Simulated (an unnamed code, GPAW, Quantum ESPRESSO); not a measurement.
# The (210) face of bcc Be (24-atom slab): surface electronic structure, part 7 of 7

Wanted: the bands by layer, the work function or ionisation potential, and valence spectra of the (210) face of bcc Be (24-atom slab).

unnamed code, Quantum ESPRESSO 7.5 and GPAW 26.7.0; DFT, LDA, plane-wave PAW, default files, scalar-relativistic (the session's first sound run).

So far, work function, upper face (eV): step 3 (relaxing the atoms, LDA) 4.78; step 4 (bands by layer, LDA) 4.75; step 6 (Quantum ESPRESSO: planar potential) 4.75; step 9 (the same cell in GPAW, LDA, GPAW) 4.74.

This is not the structure that Be takes at ambient pressure and room temperature (hexagonal, No. 194); it is a model or a phase of other conditions.

## (10) GPAW with atomic orbitals

This step: DFT, LDA, PAW datasets of GPAW, numerical atomic orbitals (LCAO), scalar-relativistic (GPAW 26.7.0).

An atomic-orbital basis pays off in large cells; this run shows what it costs in accuracy.

The input, run.py:

```python
import json
import numpy as np
from ase import Atoms
from ase.parallel import paropen
from gpaw import GPAW, PW, FermiDirac, Mixer, MixerDif, setup_paths

atoms = Atoms(['Be', 'Be', 'Be', 'Be', 'Be', 'Be', 'Be', 'Be', 'Be', 'Be', 'Be', 'Be', 'Be', 'Be', 'Be', 'Be', 'Be', 'Be', 'Be', 'Be', 'Be', 'Be', 'Be', 'Be'],
              cell=[[2.506242, 0.0, 0.0], [0.0, 5.604127, 0.0], [0.0, 0.0, 26.889493]],
              scaled_positions=[[1.0, 0.701061, 0.731402], [0.5, 0.405059, 0.718307], [1.0, 0.096748, 0.697191], [0.5, 0.804582, 0.673539], [1.0, 0.505212, 0.654113], [0.5, 0.205645, 0.634041], [1.0, 0.912502, 0.613349], [0.5, 0.616667, 0.593786], [1.0, 0.316667, 0.572945], [0.5, 0.016667, 0.552103], [1.0, 0.716667, 0.531262], [0.5, 0.416667, 0.510421], [1.0, 0.116667, 0.489579], [0.5, 0.816667, 0.468738], [1.0, 0.516667, 0.447897], [0.5, 0.216667, 0.427055], [1.0, 0.916667, 0.406214], [0.5, 0.620831, 0.386651], [1.0, 0.327689, 0.365959], [0.5, 0.028122, 0.345887], [1.0, 0.728752, 0.326461], [0.5, 0.436585, 0.302809], [1.0, 0.128274, 0.281693], [0.5, 0.832272, 0.268598]],
              pbc=(True, True, True))
params = dict(mode='lcao',
              xc='LDA',
              kpts={'size': (14, 8, 1), 'gamma': True},
              occupations=FermiDirac(0.05),
              nbands=-18,
              maxiter=200,
              txt='gs.txt',
              basis='dzp',
              h=0.2,
              mixer=Mixer(0.05, 8, 80))
atoms.calc = calc = GPAW(**params)
atoms.get_potential_energy()
ef = calc.get_fermi_level()
nk, ns = len(calc.get_ibz_k_points()), calc.get_number_of_spins()
out = dict(free=atoms.get_potential_energy(force_consistent=True), ef=ef, nel=calc.get_number_of_electrons(), cell=atoms.cell[:], frac=atoms.get_scaled_positions(wrap=False),
           eig=[[calc.get_eigenvalues(k, s) for k in range(nk)] for s in range(ns)], forces=atoms.get_forces(apply_constraint=False))
out['v'] = calc.get_electrostatic_potential().mean(axis=(0, 1))
out['site_potential'] = calc.get_atomic_electrostatic_potentials()
dos = calc.dos(shift_fermi_level=False)
e = ef + np.arange(-30, 12, 0.05)
out['e'], out['dos'] = e - ef, dos.raw_dos(e, width=0.15)
kpts = [[0.5, 0.0, 0.0], [0.458333, 0.0, 0.0], [0.416667, 0.0, 0.0], [0.375, 0.0, 0.0], ..., [0.5, 0.083333, 0.0]]  # list cut here
bands = calc.fixed_density(kpts=kpts, symmetry='off', txt='bands.txt')
out['band_e'] = [[bands.get_eigenvalues(k, s) for k in range(len(kpts))] for s in range(ns)]
bands.write('bands.gpw', mode='all')
with paropen('out.json', 'w') as f:
    json.dump(out, f, default=lambda a: a.tolist())
```

Command:

```sh
$ OMP_NUM_THREADS=1 mpirun -n 4 gpaw python run.py > run.log
```

Numbers of over 12 decimals in the logs are rounded to 6 here.

What it wrote:

```text
__  _  _
 | _ |_)|_||  |
 |__||  | ||/\| - 26.7.0

units:  Angstrom and eV
cores:  4
OpenMP: True

Versions:

Paths:

Git-hashes:

OMP_NUM_THREADS: 1

Environment variables:
  GPAW_CPUPY:          False
  GPAW_DEBUG:          False
  GPAW_MPI_BACKEND:    cgpaw
  GPAW_MPI_OPTIONS:    None
  GPAW_NO_C_EXTENSION: False
  GPAW_NO_GPU_MPI:     False
  GPAW_TRACE:          False
  GPAW_USE_GPUS:       False

Input parameters:
  mode=LCAO(),
  basis={'default': 'dzp'},
  h=0.2,
  kpts=MonkhorstPack(size=(14, 8, 1), gamma=True),
  maxiter=200,
  mixer=Pulay(name='pulay', nmaxold=8, beta=0.05, weight=80, sigma=0.015, g_ss=None),
  nbands=-18,
  occupations=Occupations(name='fermi-dirac', width=0.05, fixmagmom=False),
  xc=XC(name='LDA')
    .-----.
   /|     |
  / |     |
 *  |     |
 |  |     |
 |  |     |
 |  |     |
 |  |     |
 |  |     |
 |  |     |
 | Be     |
 |  |Bee  |
 |  |     |
 BeBee    |
 |  |Be   |
 |  | Be  |
 |Bee     |
 |  |     |
 |  Beee  |
 Be |     |
 | Bee    |
 |  |Bee  |
 |  |     |
 |Bee     |
 |  |     |
 |  Beee  |
 Be |     |
[...]
|  .-----.
 | /     /
 |/     /
 *-----*

Atoms  # Å, Bohr magnetons
|    | symbol |        x |        y |         z |    initial magnetic moments |
|----|--------|----------|----------|-----------|-----------------------------|
|  0 |     Be | 2.506242 | 3.928835 | 19.667029 | ( 0.0000,  0.0000,  0.0000) |
|  1 |     Be | 1.253121 | 2.270002 | 19.314911 | ( 0.0000,  0.0000,  0.0000) |
|  2 |     Be | 2.506242 | 0.542188 | 18.747113 | ( 0.0000,  0.0000,  0.0000) |
|  3 |     Be | 1.253121 | 4.508980 | 18.111122 | ( 0.0000,  0.0000,  0.0000) |
|  4 |     Be | 2.506242 | 2.831272 | 17.588767 | ( 0.0000,  0.0000,  0.0000) |
|  5 |     Be | 1.253121 | 1.152461 | 17.049041 | ( 0.0000,  0.0000,  0.0000) |
|  6 |     Be | 2.506242 | 5.113777 | 16.492644 | ( 0.0000,  0.0000,  0.0000) |
|  7 |     Be | 1.253121 | 3.455880 | 15.966604 | ( 0.0000,  0.0000,  0.0000) |
|  8 |     Be | 2.506242 | 1.774642 | 15.406201 | ( 0.0000,  0.0000,  0.0000) |
|  9 |     Be | 1.253121 | 0.093404 | 14.845770 | ( 0.0000,  0.0000,  0.0000) |
[...]
Unit cell  # Å
| periodic |        x |        y |         z |   lengths |    angles |
|----------|----------|----------|-----------|-----------|-----------|
|      yes | 2.506242 | 0.000000 |  0.000000 |  2.506242 | 90.000000 |
|      yes | 0.000000 | 5.604127 |  0.000000 |  5.604127 | 90.000000 |
|      yes | 0.000000 | 0.000000 | 26.889493 | 26.889493 | 90.000000 |

Number of symmetries: 2
Symmetry operations  # r_c * U_cc + t_c -> r_c
|   | kind |            matrix            |
|---|------|------------------------------|
| 0 |  E   |  1, 0, 0,  0, 1, 0,  0, 0, 1 |
| 1 |  σ   | -1, 0, 0,  0, 1, 0,  0, 0, 1 |

BZ-sampling:
  Number of BZ points: 112
  Number of IBZ points: 40

  Monkhorst-Pack size: [14, 8, 1]
  Monkhorst-Pack shift: [0.035714, 0.0625, 0.0]

K-points  # in reciprocal-cell coordinates
|     |                                coordinates |     weight |
|-----|--------------------------------------------|------------|
|   0 | (  0.00000000,   0.00000000,   0.00000000) | 0.00892857 |
|   1 | (  0.00000000,   0.12500000,   0.00000000) | 0.01785714 |
|   2 | (  0.00000000,   0.25000000,   0.00000000) | 0.01785714 |
|   3 | (  0.00000000,   0.37500000,   0.00000000) | 0.01785714 |
|   4 | (  0.00000000,   0.50000000,   0.00000000) | 0.00892857 |
|   5 | (  0.07142857,   0.00000000,   0.00000000) | 0.01785714 |
|   6 | (  0.07142857,   0.12500000,   0.00000000) | 0.03571429 |
|   7 | (  0.07142857,   0.25000000,   0.00000000) | 0.03571429 |
|   8 | (  0.07142857,   0.37500000,   0.00000000) | 0.03571429 |
|   9 | (  0.07142857,   0.50000000,   0.00000000) | 0.01785714 |
| ... |                                            |            |
[...]
basis functions: 120
Spin-components: 1 (collinear spins)
Bands:           42
Projectors:      72
Spin-degeneracy: 2
Datatype:        <class 'complex'>

  Storage: CPU
  Wave functions: 3_225_600 bytes (806_400 per core)

Parallelization:
  kpt:    4
  domain: 1
  band:   1

Density:
  Valence electrons: 48.0
  Components: 1
  Grid points: [ 12  28 136]
  Charge: 0.0  # |e|

Potential:
  Grid points: [ 12  28 136]

species:
  Be:
    name:    Beryllium
    Z:       4.0
    valence: 2
    core:    2
    charge:  0.0  # [|e|]
    file:    Be.LDA.gz
    compensation charges:
      type: gauss
      rc: 0.25  # [Å]
      lmax: 2
    cutoffs:
      filter: 1.42  # [Å]
      core: 1.84  # [Å]
    projectors
    | kind |    occ | energy [eV] | rcut [Å] |
    |------|--------|-------------|----------|
    |   2s |  2.000 |      -5.600 |    0.794 |
    |   2p |  0.000 |      -2.099 |    0.794 |
    |    s |        |      21.612 |    0.794 |

    LCAO basis set for Be:
      Name: dzp
      File: Be.dzp.basis.gz
      Number of radial functions: 3
      Number of spherical harmonics: 5
        l=0, rc=8.2188 Bohr: 2s-sz confined orbital
        l=0, rc=4.8281 Bohr: 2s-dz split-valence wave
        l=1, rc=8.2188 Bohr: p-type Gaussian polarization
      Number of RI-basis functions 0

Reference energy: -9436.522707  # eV

eigensolver:
[...]
|---|------|------------------------------|
| 0 |  E   |  1, 0, 0,  0, 1, 0,  0, 0, 1 |
| 1 |  σ   | -1, 0, 0,  0, 1, 0,  0, 0, 1 |

BZ-sampling:
  Number of BZ points: 112
  Number of IBZ points: 40

  Monkhorst-Pack size: [14, 8, 1]
  Monkhorst-Pack shift: [0.035714, 0.0625, 0.0]

K-points  # in reciprocal-cell coordinates
|     |                                coordinates |     weight |
|-----|--------------------------------------------|------------|
[...]
|   6 | (  0.07142857,   0.12500000,   0.00000000) | 0.03571429 |
|   7 | (  0.07142857,   0.25000000,   0.00000000) | 0.03571429 |
|   8 | (  0.07142857,   0.37500000,   0.00000000) | 0.03571429 |
|   9 | (  0.07142857,   0.50000000,   0.00000000) | 0.01785714 |
| ... |                                            |            |
|  39 | (  0.50000000,   0.50000000,   0.00000000) | 0.00892857 |

basis functions: 120
Spin-components: 1 (collinear spins)
Bands:           42
Projectors:      72
Spin-degeneracy: 2
Datatype:        <class 'complex'>

  Storage: CPU
  Wave functions: 3_225_600 bytes (806_400 per core)

Parallelization:
  kpt:    4
  domain: 1
  band:   1

Density:
  Valence electrons: 48.0
  Components: 1
  Grid points: [ 12  28 136]
  Charge: 0.0  # |e|

Potential:
  Grid points: [ 12  28 136]

species:
  Be:
    name:    Beryllium
    Z:       4.0
    valence: 2
    core:    2
    charge:  0.0  # [|e|]
    file:    Be.LDA.gz
    compensation charges:
      type: gauss
      rc: 0.25  # [Å]
      lmax: 2
    cutoffs:
      filter: 1.42  # [Å]
      core: 1.84  # [Å]
    projectors
    | kind |    occ | energy [eV] | rcut [Å] |
    |------|--------|-------------|----------|
    |   2s |  2.000 |      -5.600 |    0.794 |
    |   2p |  0.000 |      -2.099 |    0.794 |
    |    s |        |      21.612 |    0.794 |

    LCAO basis set for Be:
      Name: dzp
      File: Be.dzp.basis.gz
      Number of radial functions: 3
      Number of spherical harmonics: 5
        l=0, rc=8.2188 Bohr: 2s-sz confined orbital
        l=0, rc=4.8281 Bohr: 2s-dz split-valence wave
        l=1, rc=8.2188 Bohr: p-type Gaussian polarization
      Number of RI-basis functions 0

Reference energy: -9436.522707  # eV

eigensolver:
  <gpaw.new.lcao.eigensolver.LCAOEigensolver object at 0x5cf8af3b18e0>
density mixing:
  Pulay-Mixer
  Linear mixing parameters: 0.05
  Old densities: 8
  Fourier metric: weight=80, sigma=0.015

occupation numbers:
  Fermi-Dirac:
    width: 0.0500  # eV

FastPoissonSolver using
    Stencil: 6*3+1=19 point O(h^6) finite-difference Laplacian
    FFT axes: [np.int64(0), np.int64(1), np.int64(2)]
    FST axes: []

xc functional:
  name: None
interpolation: tri-quintic # 5. degree polynomial

convergence criteria:
- Maximum [total energy] change in last 3 cyles: 0.0005 eV / valence electron
- Maximum integral of absolute [dens]ity change: 0.0001 electrons / valence electron
- Maximum integral of absolute [eigenst]ate change: 4e-08 eV^2 / valence electron
maximum number of iterations: 200

SCF iterations
|iter     |      energy | eigst |  dens |
|---------|-------------|-------|-------|
|iter:   1|  -81.291722 |      c|       |
|iter:   2|  -81.043964 |      c| -1.10 |
|iter:   3|  -80.694451 |      c| -1.14 |
|iter:   4|  -80.623167 |      c| -1.27 |
|iter:   5|  -80.650498 |      c| -1.38 |
|iter:   6|  -80.671969 |      c| -1.69 |
|iter:   7|  -80.689015 |      c| -1.86 |
|iter:   8|  -80.690789c|      c| -2.16 |
|iter:   9|  -80.694757c|      c| -2.24 |
|iter:  10|  -80.694854c|      c| -2.83 |
|iter:  11|  -80.694883c|      c| -2.92 |
|iter:  12|  -80.694873c|      c| -3.36 |
|iter:  13|  -80.694871c|      c| -3.40 |
|iter:  14|  -80.694870c|      c| -3.45 |
|iter:  15|  -80.694871c|      c| -3.61 |
|iter:  16|  -80.694877c|      c| -3.66 |
|iter:  17|  -80.694877c|      c| -4.32c|

Converged in 17 steps
Energy contributions relative to reference atoms: (reference = -9436.522707)

Energy contributions:
  Kinetic:          57.750823
  Coulomb:           0.398776
  Zero:             -3.783579
  External:          0.000000
  Xc:             -135.054468
  Entropy:          -0.012859
  Spinorbit:         0.000000
  ----------------------------
  Free energy:     -80.701306
  Extrapolated:    -80.694877

dipole moment: (-31.928099, -9.092176, -0.000018)  # |e|*Ang

Fermi level: 2.172
Eigenvalues  # (at kpt = [0.000, 0.000, 0.000])
| band index |      eig [eV] | occ [0-2] |
|------------|---------------|-----------|
|          0 |       -10.241 |     2.000 |
|        ... |               |           |
|         15 |        -2.817 |     2.000 |
|         16 |        -2.746 |     2.000 |
|         17 |        -1.868 |     2.000 |
|         18 |        -0.985 |     2.000 |
|         19 |        -0.469 |     2.000 |
|         20 |         0.021 |     2.000 |
|         21 |         0.560 |     2.000 |
|         22 |         1.452 |     2.000 |
|         23 |         2.814 |     0.000 |
[...]
|         27 |         5.581 |     0.000 |
|         28 |         5.993 |     0.000 |
|         29 |         6.016 |     0.000 |
|         30 |         6.132 |     0.000 |
|        ... |               |           |
|         41 |         9.512 |     0.000 |

No gap
No difference between direct/indirect transitions

Forces  # eV/Ang
|       x |        y |        z |
|---------|----------|----------|
| 0.00000 |  0.13079 |  0.41600 |  # Be   0
| 0.00000 | -0.10708 |  0.14392 |  # Be   1
| 0.00000 |  0.05948 |  0.14438 |  # Be   2
| 0.00000 | -0.04906 | -0.08165 |  # Be   3
| 0.00000 | -0.04549 | -0.11616 |  # Be   4
| 0.00000 | -0.01788 | -0.00288 |  # Be   5
| 0.00000 | -0.01077 | -0.11506 |  # Be   6
| 0.00000 | -0.07553 | -0.27343 |  # Be   7
| 0.00000 | -0.06315 | -0.13093 |  # Be   8
| 0.00000 |  0.01247 | -0.11281 |  # Be   9
[...]
| 0.00000 |  0.04590 |  0.11553 |  # Be  19
| 0.00000 |  0.05409 |  0.08122 |  # Be  20
| 0.00000 | -0.05792 | -0.14516 |  # Be  21
| 0.00000 |  0.10715 | -0.13976 |  # Be  22
| 0.00000 | -0.13240 | -0.41343 |  # Be  23

```

This step gave:

- free energy: -80.7013 eV
- Fermi energy: 2.172 eV
- work function, upper face: 4.028 eV
- work function, lower face: 4.028 eV
- DOS at the Fermi level: 1.538 states/eV/cell

A(k,E), total over k along the path and E. Zero: Fermi level.

Values in eV⁻¹, 12 rows by 16 columns, each cell a mean:
```
3.12 2.89 2.46 2.37 3.15 2.69 2.05 2.44 2.59 2.65 2.64 2.33 3.87 4.47 4.68 3.48
3.39 3.01 2.90 2.72 1.84 1.54 2.66 1.78 1.62 2.95 5.03 4.15 4.11 3.95 3.21 3.42
5.82 4.40 2.28 1.42 1.14 1.02 1.63 2.44 2.36 2.58 2.80 3.28 3.94 5.70 5.71 5.98
2.66 2.57 1.38 1.53 0.88 0.95 1.06 1.22 1.42 1.42 2.46 3.42 3.02 2.12 2.13 2.47
0.33 0.61 2.17 1.89 1.06 1.01 1.12 1.75 1.88 1.92 1.36 1.05 1.83 1.54 0.72 0.33
0.59 1.80 2.82 1.92 1.55 1.26 1.60 1.50 1.54 1.95 3.29 2.48 1.69 1.87 1.93 0.70
2.95 2.87 2.37 1.69 1.86 1.92 1.65 2.27 2.38 2.37 3.37 3.82 1.92 1.13 2.13 2.79
3.75 3.18 2.51 1.24 1.29 1.24 1.80 2.21 2.31 2.56 3.11 4.15 2.80 2.88 3.36 3.95
5.04 4.16 2.17 2.35 1.78 1.67 1.72 2.04 2.58 2.71 1.56 2.73 3.09 2.67 3.05 4.90
5.39 3.95 2.45 2.04 1.93 2.37 2.07 2.12 1.59 1.44 1.66 1.51 4.56 4.22 5.23 5.44
2.60 3.61 2.87 2.43 2.19 1.97 2.29 2.05 1.85 1.26 1.32 1.61 3.36 5.73 4.22 2.47
2.09 1.44 3.32 2.52 2.53 2.61 2.50 1.17 1.40 1.71 1.33 1.74 2.59 3.74 3.21 2.60
```
Columns: k along the path (Å⁻¹) from 0 to 3.63 (not evenly spaced); rows upwards: E (eV) from -7.7 to 3.7.

Peaks of A(k,E) at the labelled points: for each region the eleven nearest the zero at most, each over 6 % of that point's highest, and the highest may be left out; weight and spread sum the levels within three half widths or 0.3 eV, so near peaks share levels. Peaks of the spectral function, the first 40 of 132 rows:

```tsv
point	weight on	E (eV)	A (1/eV)	weight near the peak	rms spread of levels (eV)
X	total	-4.56	7.254	6	0.244
X	total	-4.46	7.2	4	0.094
X	total	-3.98	5.513	4	0.215
X	total	-3.28	5.882	4	0.131
X	total	-3.06	5.808	4	0.131
X	total	-2.26	4.642	2	0
X	total	0.62	5.228	4	0.222
X	total	1.2	8.272	6	0.151
X	total	1.96	6.897	4	0.093
X	total	3.3	5.358	4	0.147
X	total	3.56	5.313	4	0.147
X	top	-5.54	1.255	0.581	0.063
X	top	-4.98	0.666	0.66	0.252
X	top	-4.58	1.248	0.817	0.206
X	top	-3.98	0.855	0.504	0.213
X	top	-3.28	1.965	1.471	0.13
X	top	-3.06	2.176	1.471	0.13
X	top	-2.26	1.921	0.852	0
X	top	1.08	1.594	0.972	0.12
X	top	2.06	1.55	0.929	0.092
X	top	3.3	1.361	1.149	0.145
X	top	3.56	1.677	1.149	0.145
X	middle	-6.5	1.497	0.606	0
X	middle	-5.36	3.981	2.883	0.2
X	middle	-5	2.456	2.696	0.297
X	middle	-4.42	3.17	2.538	0.249
X	middle	-3.98	2.382	1.961	0.214
X	middle	-3.3	0.799	0.391	0.127
X	middle	-2.28	0.321	0.107	0
X	middle	0.6	3.122	1.965	0.21
X	middle	1.4	3.572	2.551	0.153
X	middle	1.94	2.434	1.332	0.092
X	middle	3.28	1.271	0.716	0.132
Γ	total	-4.04	2.408	1	0
Γ	total	-3.16	2.487	1	0
Γ	total	-2.64	2.604	1	0
Γ	total	-2.16	2.58	1	0
Γ	total	-1.62	2.45	1	0
Γ	total	-0.72	2.294	1	0
Γ	total	0.64	2.268	1	0
```

From the Fermi level. Planar mean, electrostatic potential against z:

```tsv
z (Å)	planar mean, electrostatic potential (eV)
0	4.03
1	4.03
2	4.03
3	4.03
4	4.03
5	4.01
6	3.35
7	-4.04
8	-7.87
9	-8.30
10	-8.60
11	-8.85
12	-8.76
13	-8.70
14	-8.63
15	-8.65
16	-8.92
17	-8.70
18	-8.21
19	-7.97
20	-2.47
21	3.54
22	4.02
23	4.03
24	4.03
25	4.03
26	4.03
```

The DOS has structure finer than the step of the table below, so its rows give means over 0.5 eV, whole bins alone (the curve runs from -13.7 to 3.2 eV). Peaks (eV: height): -8.20: 4.45, -5.50: 6.35, -4.40: 6.32, -1.90: 5.31, 1.00: 7.02, 2.00: 7.72, 2.60: 7.75.

DOS against E, zero at the Fermi level; means over each step:

E (eV), DOS (states/eV/cell) and a bar:
```
    -13.0       0.00 
    -12.5       0.27 #
    -12.0       0.92 ####
    -11.5       1.56 ######
    -11.0       1.96 ########
    -10.5       2.25 #########
    -10.0       2.58 ###########
     -9.5       3.21 #############
     -9.0       3.22 #############
     -8.5       3.68 ###############
     -8.0       3.76 ################
     -7.5       4.30 ##################
     -7.0       4.40 ##################
     -6.5       4.96 #####################
     -6.0       5.16 #####################
     -5.5       5.99 #########################
     -5.0       5.86 ########################
     -4.5       5.73 ########################
     -4.0       5.26 ######################
     -3.5       4.91 ####################
     -3.0       5.25 ######################
     -2.5       4.74 ####################
     -2.0       4.92 ####################
     -1.5       4.11 #################
     -1.0       2.52 ##########
     -0.5       3.50 ###############
      0.0       2.14 #########
      0.5       3.73 ################
      1.0       6.31 ##########################
      1.5       6.41 ###########################
      2.0       7.22 ##############################
      2.5       6.87 #############################
```

Levels are drawn here with a half width of 0.15 eV, so heights of A(k,E) don't compare between steps with other widths.

## (11) Cross-check between programs

Each program ran the same cell and functional with its own potentials and basis. Levels are from each run's zero of energy. The LCAO run uses a double-zeta polarised basis, which isn't converged: its levels can miss those of plane waves by tenths of an eV or more, filled ones included.

```tsv
quantity	unnamed code	QE	GPAW	GPAW LCAO
work function, upper face (eV)	4.75	4.75	4.74	4.03
level at X (eV)	0.93	0.94	0.95	1.05
level at X (eV)	1.20	1.21	1.22	1.22
level at X (eV)	1.40	1.41	1.42	1.42
level at X (eV)	1.53	1.54	1.55	1.42
level at Γ (eV)	-1.57	-1.57	-1.58	-1.61
level at Γ (eV)	-0.73	-0.73	-0.73	-0.72
level at Γ (eV)	0.53	0.53	0.53	0.64
level at Γ (eV)	1.40	1.40	1.41	1.67
level at Y (eV)	-0.82	-0.82	-0.82	-0.76
level at Y (eV)	-0.63	-0.63	-0.64	-0.76
level at Y (eV)	0.60	0.60	0.60	0.83
level at Y (eV)	0.68	0.68	0.67	0.83
```

## (12) Results

```yaml
work_function: 4.75 eV
```

What this shows: The Fermi level of the (210) face of bcc Be (24-atom slab) lies 4.75 eV below the vacuum. These regions are too coarse for a count of the upper face's surface states. At 21.2 eV the valence spectrum has its highest listed peaks within 10.8 eV at 1.8 eV (Be 2p*), 2.7 eV (Be 2p*), 3.4 eV (Be 2p*), 3.9 eV (Be 2p*) and 4.7 eV (Be 2p*). At 1486.7 eV the valence spectrum has its highest listed peaks within 13 eV at 1.8 eV (Be 2s), 2.6 eV (Be 2s), 5.1 eV (Be 2s), 5.8 eV (Be 2s) and 6.5 eV (Be 2s). The shell named is the one with most of the intensity, cross sections included, not always the one with most states there. The plane-wave programs agree on the work function, upper face to 0.01 eV. Over the 12 levels in this table, those of QE differ from the unnamed code's by 0.003 eV on average and 0.011 eV at most, matching each to the nearest level within 0.3 eV. Over the 12 levels in this table, those of GPAW differ from the unnamed code's by 0.009 eV on average and 0.024 eV at most, matching each to the nearest level within 0.3 eV. Over the 12 levels in this table, those of GPAW LCAO differ from the unnamed code's by 0.107 eV on average and 0.269 eV at most, matching each to the nearest level within 0.3 eV. The structure comes from a computed Materials Project entry, not from a measurement. The slab's own atoms span 12.4 Å, so bulk bands appear as a few quantum-well levels, and states of the two faces can mix.

[Logs are printed without paths, hosts, clocks, repeated set-up lines and the standing remarks that a program may print on its own settings, such as how far it seeks lower states.]

[Hosts, paths, dates, database ids (printed as entryN), source tags and the programs' standing remarks are cut or masked in the printed files.]

[Maps of the electrostatic potential energy from the unnamed code leave out the sawtooth potential of an applied field or a dipole correction, so their vacuum need not be flat; work functions include it.]
